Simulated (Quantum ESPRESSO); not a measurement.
# CdS (Hawleyite): phonons by level of theory, part 2 of 7

Aim: how far do the phonons of CdS (Hawleyite) hang on the functional and the potentials?

Quantum ESPRESSO 7.5; DFT LDA, scalar-relativistic, plane waves, PseudoDojo norm-conserving pseudopotentials.

So far. Step 2 (A probe with smearing): A gap of 0.86 eV opens on this mesh, so the crystal is taken as an insulator; the start stands at -2.4 GPa. Step 4 (Ground state): The cell stands at -0.046 GPa, close enough for phonons.

In doubt: a PseudoDojo file used here is known to give poor structures and forces (step 8), so the values of those runs are not to be relied on.

## Step 5: Linear response at Γ

At q = 0 one unit cell holds all displacements; symmetry groups them into irreducible representations that are solved one by one. The response to a field gives ε∞ and the Born charges, which polar modes need.

File ph.in:

```
phonons
 &inputph
    prefix='x',
    outdir='./tmp',
    fildyn='g.dyn',
    tr2_ph=1.0d-18,
    epsil=.true.,
 /
0.000000000000 0.000000000000 0.000000000000
```

The run is started by

```console
$ OMP_NUM_THREADS=1 mpirun -n 4 ph.x -nk 4 -in ph.in > ph.out
```

What it wrote:

```text
[banners, grids, parts of the stress and lines that vanish by symmetry left out]
[banner, memory and clock lines left out]
Program PHONON v.7.5

     ./tmp/x.save/

     IMPORTANT: XC functional enforced from input :
     Exchange-correlation= PW
                           (   1   4   0   0   0   0   0)
     Any further DFT definition will be discarded
     Please, verify this is what you really want

     G-vector sticks info

     Reading collected, re-writing distributed wavefunctions in ./tmp/

     Number and degeneracy of irreps per q-point
       N         xq(1)         xq(2)         xq(3)   N irreps
       1   0.000000000   0.000000000   0.000000000       2
        3   3

     Calculation of q =    0.0000000   0.0000000   0.0000000

     phonons

     bravais-lattice index     =            0
     lattice parameter (alat)  =       7.6963  a.u.
     unit-cell volume          =     322.3527 (a.u.)^3
     number of atoms/cell      =            2
     number of atomic types    =            2
     kinetic-energy cut-off    =     102.0000  Ry
     charge density cut-off    =     408.0000  Ry
     convergence threshold     =      1.0E-18
     beta                      =       0.7000
     number of iterations used =            4
     Exchange-correlation= PW
                           (   1   4   0   0   0   0   0)

     celldm(1)=    7.69630  celldm(2)=    0.00000  celldm(3)=    0.00000
     celldm(4)=    0.00000  celldm(5)=    0.00000  celldm(6)=    0.00000

     crystal axes: (cart. coord. in units of alat)
               a(1) = ( -0.7071  0.0000  0.7071 )
               a(2) = (  0.0000  0.7071  0.7071 )
               a(3) = ( -0.7071  0.7071  0.0000 )

     reciprocal axes: (cart. coord. in units 2 pi/alat)
               b(1) = ( -0.7071 -0.7071  0.7071 )
               b(2) = (  0.7071  0.7071  0.7071 )
               b(3) = ( -0.7071  0.7071 -0.7071 )

     Atoms inside the unit cell:

     Cartesian axes

     site n.  atom      mass           positions (alat units)
        1  Cd    112.4140   tau(    1) = (    0.00000    0.00000    0.00000  )
        2  S      32.0600   tau(    2) = (   -0.35355    0.35355    0.35355  )

     Computing dynamical matrix for
                    q = (   0.0000000   0.0000000   0.0000000 )

     25 Sym.Ops. (with q -> -q+G )

     G cutoff =  612.1596  (  44975 G-vectors)     FFT grid: ( 50, 50, 50)
     number of k points=    29
                       cart. coord. in units 2pi/alat
        k(    1) = (   0.0000000   0.0000000   0.0000000), wk =   0.0039062
        k(    2) = (  -0.0883883   0.0883883  -0.0883883), wk =   0.0312500
        k(    3) = (  -0.1767767   0.1767767  -0.1767767), wk =   0.0312500
        [... further k-points left out ...]

     PseudoPot. # 1 for Cd read from file:
     ./pseudo/Cd.upf
     Pseudo is Norm-conserving + core correction, Zval = 20.0
     Using radial grid of 1336 points,  6 beta functions with:
                l(1) =   0
                l(2) =   0
                l(3) =   1
                l(4) =   1
                l(5) =   2
                l(6) =   2

     PseudoPot. # 2 for S  read from file:
     ./pseudo/S.upf
     Pseudo is Norm-conserving + core correction, Zval =  6.0
     Using radial grid of 1132 points,  6 beta functions with:
                l(1) =   0
                l(2) =   0
                l(3) =   1
                l(4) =   1
                l(5) =   2
                l(6) =   2

     Mode symmetry, T_d (-43m)  point group:

     Electric field:
     Dielectric constant
     Born effective charges as d Force / d E

     Atomic displacements:
     There are    2 irreducible representations

     Representation     1      3 modes -  To be done

     Representation     2      3 modes -  To be done

     Alpha used in Ewald sum =   2.8000

     Electric Fields Calculation

      iter #   1   av.it.:   9.3
      thresh= 1.000E-02 alpha_mix =  0.700 |ddv_scf|^2 =  1.017E-07

      iter #   2   av.it.:  18.1
      thresh= 3.190E-05 alpha_mix =  0.700 |ddv_scf|^2 =  1.048E-08

      iter #   3   av.it.:  17.6
      thresh= 1.024E-05 alpha_mix =  0.700 |ddv_scf|^2 =  1.485E-10

      iter #   4   av.it.:  17.8
      thresh= 1.219E-06 alpha_mix =  0.700 |ddv_scf|^2 =  5.294E-12

      iter #   5   av.it.:  18.3
      thresh= 2.301E-07 alpha_mix =  0.700 |ddv_scf|^2 =  3.230E-13

      iter #   6   av.it.:  18.0
      thresh= 5.683E-08 alpha_mix =  0.700 |ddv_scf|^2 =  3.677E-15

      iter #   7   av.it.:  17.9
      thresh= 6.064E-09 alpha_mix =  0.700 |ddv_scf|^2 =  2.667E-17

      iter #   8   av.it.:  19.0
      thresh= 5.164E-10 alpha_mix =  0.700 |ddv_scf|^2 =  3.212E-19

     End of electric fields calculation

          Dielectric constant in cartesian axis

          (       7.557582370       0.000000000       0.000000000 )
          (       0.000000000       7.557582370       0.000000000 )
          (       0.000000000       0.000000000       7.557582370 )

          Effective charges (d Force / dE) in cartesian axis without acoustic sum rule applied (asr)

           atom    1  Cd    Mean Z*:        2.15993
      Ex  (        2.15993        0.00000        0.00000 )
      Ey  (        0.00000        2.15993       -0.00000 )
      Ez  (        0.00000        0.00000        2.15993 )
           atom    2  S     Mean Z*:       -2.18882
      Ex  (       -2.18882       -0.00000       -0.00000 )
      Ey  (        0.00000       -2.18882        0.00000 )
      Ez  (       -0.00000        0.00000       -2.18882 )

          Effective charges Sum: Mean:       -0.02888
             -0.02888        0.00000        0.00000
              0.00000       -0.02888        0.00000
              0.00000       -0.00000       -0.02888

          Effective charges (d Force / dE) in cartesian axis with asr applied:
           atom    1  Cd    Mean Z*:        2.17437
      E*x (        2.17437        0.00000        0.00000 )
      E*y (        0.00000        2.17437       -0.00000 )
      E*z (        0.00000        0.00000        2.17437 )
           atom    2  S     Mean Z*:       -2.17437
      E*x (       -2.17437       -0.00000       -0.00000 )
      E*y (       -0.00000       -2.17437        0.00000 )
      E*z (       -0.00000       -0.00000       -2.17437 )

     Representation #   1 modes #   1   2   3

     Self-consistent Calculation

      iter #   1   av.it.:   8.7
      thresh= 1.000E-02 alpha_mix =  0.700 |ddv_scf|^2 =  8.989E-08

      iter #   2   av.it.:  18.1
      thresh= 2.998E-05 alpha_mix =  0.700 |ddv_scf|^2 =  1.237E-08

      iter #   3   av.it.:  17.8
      thresh= 1.112E-05 alpha_mix =  0.700 |ddv_scf|^2 =  9.652E-11

      iter #   4   av.it.:  17.8
      thresh= 9.825E-07 alpha_mix =  0.700 |ddv_scf|^2 =  1.261E-12

      iter #   5   av.it.:  18.4
      thresh= 1.123E-07 alpha_mix =  0.700 |ddv_scf|^2 =  7.660E-14

      iter #   6   av.it.:  18.4
      thresh= 2.768E-08 alpha_mix =  0.700 |ddv_scf|^2 =  4.364E-16

[...]
End of self-consistent calculation

     Convergence has been achieved

     Representation #   2 modes #   4   5   6

     Self-consistent Calculation

[...]
iter #   2   av.it.:  19.0
      thresh= 2.196E-04 alpha_mix =  0.700 |ddv_scf|^2 =  7.289E-07

      iter #   3   av.it.:  18.6
      thresh= 8.537E-05 alpha_mix =  0.700 |ddv_scf|^2 =  1.549E-09

      iter #   4   av.it.:  18.9
      thresh= 3.936E-06 alpha_mix =  0.700 |ddv_scf|^2 =  1.430E-10

      iter #   5   av.it.:  19.0
      thresh= 1.196E-06 alpha_mix =  0.700 |ddv_scf|^2 =  3.068E-13

      iter #   6   av.it.:  19.2
      thresh= 5.539E-08 alpha_mix =  0.700 |ddv_scf|^2 =  2.695E-15

      iter #   7   av.it.:  18.7
      thresh= 5.191E-09 alpha_mix =  0.700 |ddv_scf|^2 =  8.137E-17

      iter #   8   av.it.:  18.7
      thresh= 9.021E-10 alpha_mix =  0.700 |ddv_scf|^2 =  7.062E-19

     End of self-consistent calculation

     Convergence has been achieved

     Number of q in the star =    1
     List of q in the star:
          1   0.000000000   0.000000000   0.000000000

          Dielectric constant in cartesian axis

          (       7.557582370       0.000000000       0.000000000 )
          (       0.000000000       7.557582370       0.000000000 )
          (       0.000000000       0.000000000       7.557582370 )

          Effective charges (d Force / dE) in cartesian axis without acoustic sum rule applied (asr)

           atom    1  Cd    Mean Z*:        2.15993
      Ex  (        2.15993        0.00000        0.00000 )
      Ey  (        0.00000        2.15993       -0.00000 )
      Ez  (        0.00000        0.00000        2.15993 )
           atom    2  S     Mean Z*:       -2.18882
      Ex  (       -2.18882       -0.00000       -0.00000 )
      Ey  (        0.00000       -2.18882        0.00000 )
      Ez  (       -0.00000        0.00000       -2.18882 )

          Effective charges Sum: Mean:       -0.02888
             -0.02888        0.00000        0.00000
              0.00000       -0.02888        0.00000
              0.00000       -0.00000       -0.02888

          Effective charges (d Force / dE) in cartesian axis with asr applied:
           atom    1  Cd    Mean Z*:        2.17437
      E*x (        2.17437        0.00000        0.00000 )
      E*y (        0.00000        2.17437       -0.00000 )
      E*z (        0.00000        0.00000        2.17437 )
           atom    2  S     Mean Z*:       -2.17437
      E*x (       -2.17437       -0.00000       -0.00000 )
      E*y (       -0.00000       -2.17437        0.00000 )
      E*z (       -0.00000       -0.00000       -2.17437 )

     Diagonalizing the dynamical matrix

     q = (    0.000000000   0.000000000   0.000000000 )

 **************************************************************************
     freq (    1) =       0.019693 [THz] =       0.656880 [cm-1]
     freq (    2) =       0.019693 [THz] =       0.656880 [cm-1]
     freq (    3) =       0.019693 [THz] =       0.656880 [cm-1]
     freq (    4) =       7.311716 [THz] =     243.892584 [cm-1]
     freq (    5) =       7.311716 [THz] =     243.892584 [cm-1]
     freq (    6) =       7.311716 [THz] =     243.892584 [cm-1]
 **************************************************************************

     Mode symmetry, T_d (-43m)  point group:

     freq (   1-   3) =          0.7  [cm-1]   --> T_2  G_15 P_4   I+R
     freq (   4-   6) =        243.9  [cm-1]   --> T_2  G_15 P_4   I+R
```

Elapsed: 7.8 min, on 4 MPI ranks of Arm Neoverse V1, shared host.

Read from the output:

```yaml
miss_of_the_charge_sum_rule: 0.02889 e
largest_acoustic_frequency_at_the_zone_centre_before_the_sum_rule: 0.66 cm⁻¹
highest_optical_zone_centre_mode_no_lo_to_term: 243.9 cm⁻¹
lowest_optical_zone_centre_mode: 243.9 cm⁻¹
mean_high_frequency_dielectric_constant: 7.558
largest_born_charge_in_size_third_of_the_trace: 2.189 e
```

Born charge (rows field, columns displacement), before the sum rule (e), principal values of the symmetric part by kind of site:

| atom | atoms with these values | low | middle | high | mean |
| --- | --- | --- | --- | --- | --- |
| Cd1 | 1 | 2.16 | 2.16 | 2.16 | 2.16 |
| S2 | 1 | -2.19 | -2.19 | -2.19 | -2.19 |

In full for Cd1:

```
2.16 0.00 0.00
0.00 2.16 0.00
0.00 0.00 2.16
```

High-frequency dielectric tensor:

```
7.56 0.00 0.00
0.00 7.56 0.00
0.00 0.00 7.56
```

The acoustic modes at Γ come out as far as 0.7 cm⁻¹ from zero, where they should vanish, a small numerical error; the Born charges miss their sum rule by 0.029 e, which is fair.

## Step 6: Modes with the sum rule

A rigid shift of the crystal must cost nothing, but grids and finite bases break this; the acoustic sum rule is imposed before the matrix is diagonalised again. With Born charges the intensities follow, and the static dielectric tensor.

File dynmat.in:

```
 &input
    fildyn='g.dyn',
    asr='simple',
    fileig='dynmat.eig',
    lperm=.true.,
 /
```

The run is started by

```console
$ dynmat.x -in dynmat.in > dynmat.out
```

What it wrote:

```text
[banner, memory and clock lines left out]
Program DYNMAT v.7.5

     Reading Dynamical Matrix from file g.dyn
     ...Force constants read
     ...epsilon and Z* read
     A direction for q was not specified:TO-LO splitting will be absent

     Polarizability (A^3 units)
     multiply by 0.313887 for Clausius-Mossotti correction
        24.926922    0.000000    0.000000
         0.000000   24.926922    0.000000
         0.000000    0.000000   24.926922

     IR activities are in (D/A)^2/amu units

# mode   [cm-1]    [THz]      IR
    1      0.00    0.0000    0.0000
    2      0.00    0.0000    0.0000
    3      0.00    0.0000    0.0000
    4    243.89    7.3118    4.3726
    5    243.89    7.3118    4.3726
    6    243.89    7.3118    4.3726

Electronic dielectric permittivity tensor (relative, adimensional)
         7.557582    0.000000    0.000000
         0.000000    7.557582    0.000000
         0.000000    0.000000    7.557582

 ... with zone-center polar mode contributions
        10.839746    0.000000    0.000000
         0.000000   10.839746    0.000000
         0.000000    0.000000   10.839746
```

Run time: 0.47 s. Hardware: 1 thread.

This step gave:

- mean static dielectric constant: 10.84

Unit eigenvectors of the mass-weighted matrix after the sum rule; no LO-TO term. The modes at Γ (shares of kinetic energy by element, %):

| mode | frequency (cm⁻¹) | symmetry | Cd % | S % |
| --- | --- | --- | --- | --- |
| 1 | 0.0 | acoustic | 78 | 22 |
| 2 | 0.0 | acoustic | 78 | 22 |
| 3 | 0.0 | acoustic | 78 | 22 |
| 4 | 243.9 | T2 | 22 | 78 |
| 5 | 243.9 | T2 | 22 | 78 |
| 6 | 243.9 | T2 | 22 | 78 |

Displacements in mode 5 (243.9 cm⁻¹), the largest set to 1:
```
Cd1  0.00  0.00 -0.29
S2   0.00  0.00  1.00
```

Degenerate modes summed, no LO-TO term. Lines of the infrared spectrum (strongest = 100):

| position (cm⁻¹) | lines merged | label | IR intensity, relative |
| --- | --- | --- | --- |
| 244 | 3 | T2 | 100 |

Static dielectric tensor (ions relaxed, fixed cell):

```
10.84  0.00  0.00
 0.00 10.84  0.00
 0.00  0.00 10.84
```

The rule moves no optical mode by more than 0.1 cm⁻¹.

## Step 7: Modes along a direction of q (1 0 0)

A longitudinal polar mode sets up a macroscopic field that stiffens it; the term hangs on the direction from which q goes to zero.

File dynmat.in:

```
 &input
    fildyn='g.dyn',
    asr='simple',
    fileig='dynmat.eig',
    q(1)=1.0,
    q(2)=0.0,
    q(3)=0.0,
 /
```

The run is started by

```console
$ dynmat.x -in dynmat.in > dynmat.out
```

What it wrote:

```text
[banner, memory and clock lines left out]
Program DYNMAT v.7.5

     Reading Dynamical Matrix from file g.dyn
     ...Force constants read
     ...epsilon and Z* read

     Polarizability (A^3 units)
     multiply by 0.313887 for Clausius-Mossotti correction
        24.926922    0.000000    0.000000
         0.000000   24.926922    0.000000
         0.000000    0.000000   24.926922

     IR activities are in (D/A)^2/amu units

# mode   [cm-1]    [THz]      IR
    1      0.00    0.0000    0.0000
    2      0.00    0.0000    0.0000
    3      0.00    0.0000    0.0000
    4    243.89    7.3118    4.3726
    5    243.89    7.3118    4.3726
    6    292.09    8.7567    4.3726
```

The job ended after 0.47 s (1 thread).

Read from the output:

| Quantity | Value |
| --- | --- |
| highest mode moved by the LO-TO term | 292.1 cm⁻¹ |

Zone-centre frequencies as printed; negative means imaginary. Modes:

| mode | frequency (cm⁻¹) |
| --- | --- |
| 1 | 0 |
| 2 | 0 |
| 3 | 0 |
| 4 | 243.9 |
| 5 | 243.9 |
| 6 | 292.1 |

The field moves one mode, from 244 to 292 cm⁻¹; the others stay.

## Step 8: Relaxation, PBE, PseudoDojo NC

Each level has its own equilibrium cell, and frequencies belong to that cell.

The potential files change with the level, under the same file names as before.

This step: DFT PBE, scalar-relativistic, plane waves, PseudoDojo norm-conserving pseudopotentials (Quantum ESPRESSO 7.5).

File relax.in:

```
 &control
    calculation='vc-relax',
    prefix='x',
    outdir='./tmp',
    pseudo_dir='./pseudo',
    tprnfor=.true.,
    tstress=.true.,
    forc_conv_thr=2.0d-05,
    etot_conv_thr=1.0d-07,
    nstep=40,
 /
 &system
    ibrav=0,
    nat=2,
    ntyp=2,
    ecutwfc=122,
    occupations='fixed',
    nbnd=15,
 /
 &electrons
    conv_thr=1.0d-11,
    mixing_beta=0.7,
    electron_maxstep=100,
 /
 &ions
 /
 &cell
    press_conv_thr=0.2,
 /
ATOMIC_SPECIES
 Cd    112.4140  Cd.upf
 S      32.0600  S.upf
CELL_PARAMETERS angstrom
    -2.879839326    0.000000000    2.879839326
     0.000000000    2.879839326    2.879839326
    -2.879839326    2.879839326    0.000000000
ATOMIC_POSITIONS crystal
 Cd     0.000000000   0.000000000   0.000000000
 S      0.250000000   0.250000000   0.250000000
K_POINTS automatic
 8 8 8 0 0 0
```

The run is started by

```console
$ OMP_NUM_THREADS=1 mpirun -n 4 pw.x -nk 4 -in relax.in > relax.out
```

What it wrote:

```text
[banners, grids, parts of the stress and lines that vanish by symmetry left out]
[banner, memory and clock lines left out]
Program PWSCF v.7.5

[...]
kinetic-energy cutoff     =     122.0000  Ry
     charge density cutoff     =     488.0000  Ry
     scf convergence threshold =      1.0E-11
[...]
energy convergence thresh.=      1.0E-07
     force convergence thresh. =      2.0E-05
     press convergence thresh. =      2.0E-01
     Exchange-correlation= PBE
                           (   1   4   3   4   0   0   0)
[...]
24 Sym. Ops. (no inversion) found
[...]
number of k points=    29
[...]
End of self-consistent calculation
[...]
highest occupied, lowest unoccupied level (ev):     7.5321    8.7581
!    total energy              =    -372.76466995 Ry
[...]
convergence has been achieved in  10 iterations
[...]
kinetic-energy cutoff     =     122.0000  Ry
     charge density cutoff     =     488.0000  Ry
     scf convergence threshold =      1.0E-13
[...]
press convergence thresh. =      2.0E-01
     Exchange-correlation= PBE
                           (   1   4   3   4   0   0   0)
[...]
24 Sym. Ops. (no inversion) found
[...]
number of k points=    29
[...]
c_bands:  1 eigenvalues not converged
[...]
End of self-consistent calculation
[...]
highest occupied, lowest unoccupied level (ev):     6.3044    7.3430
!    total energy              =    -372.76987504 Ry
[...]
convergence has been achieved in  12 iterations
[...]
atom    1 type  1   force =    -0.00000000    0.00000000    0.00000000
     atom    2 type  2   force =     0.00000000   -0.00000000   -0.00000000
     Total force =     0.000000     Total SCF correction =     0.000000
[...]
total   stress  (Ry/bohr**3)                   (kbar)     P=       -0.02
[...]
XML data file, charge density, pseudopotentials, collected wavefunctions
```

It took 2 min on 4 MPI ranks; 8 min of CPU time.

The steps of the relaxation:

| step | energy less that of the first step (eV) | largest force (eV/Å) | pressure (GPa) | volume (Å³) |
| --- | --- | --- | --- | --- |
| 1 | 0.0000 | 0.0000 | 5.66 | 47.77 |
| 2 | -0.0398 | 0.0000 | 3.55 | 49.16 |
| 3 | -0.0642 | 0.0000 | 1.53 | 50.72 |
| 4 | -0.0706 | 0.0000 | 0.14 | 51.97 |
| 5 | -0.0707 | 0.0000 | 0.01 | 52.10 |
| 6 | -0.0707 | 0.0000 | 0.00 | 52.11 |
| 7 | -0.0708 | 0.0000 | 0.00 | 52.11 |

| conventional cell, symmetrised | before | after | change |
| --- | --- | --- | --- |
| a (Å) | 5.760 | 5.929 | +2.9 % |
| b (Å) | 5.760 | 5.929 | +2.9 % |
| c (Å) | 5.760 | 5.929 | +2.9 % |
| volume (Å³/atom) | 23.88 | 26.05 | +9.1 % |

Final coordinates:

```cif
data_structure
_symmetry_space_group_name_H-M 'P 1'
_symmetry_Int_Tables_number 1
_cell_length_a 4.1925
_cell_length_b 4.1925
_cell_length_c 4.1925
_cell_angle_alpha 60.000
_cell_angle_beta 60.000
_cell_angle_gamma 60.000
_cell_volume 52.11
loop_
_atom_site_label
_atom_site_type_symbol
_atom_site_fract_x
_atom_site_fract_y
_atom_site_fract_z
_atom_site_occupancy
Cd1 Cd 0.00000 0.00000 0.00000 1
S2 S 0.25000 0.25000 0.25000 1
```

This step gave:

```
volume per atom   : 26.05 Å³
pressure          : -0.002 GPa
gap on the k-mesh : 1.039 eV
```

The volume changes by +9.1 % from the cell with which this run began.

[end of part 2 of 7]

[Host names and launcher messages were left out of these logs when they were recorded.]

[Logs are printed without paths, hosts, clocks, repeated set-up lines and the standing remarks that a program may print on its own settings, such as how far it seeks lower states.]

[Hosts, paths, dates, database ids (printed as entryN), source tags and the programs' standing remarks are cut or masked in the printed files.]
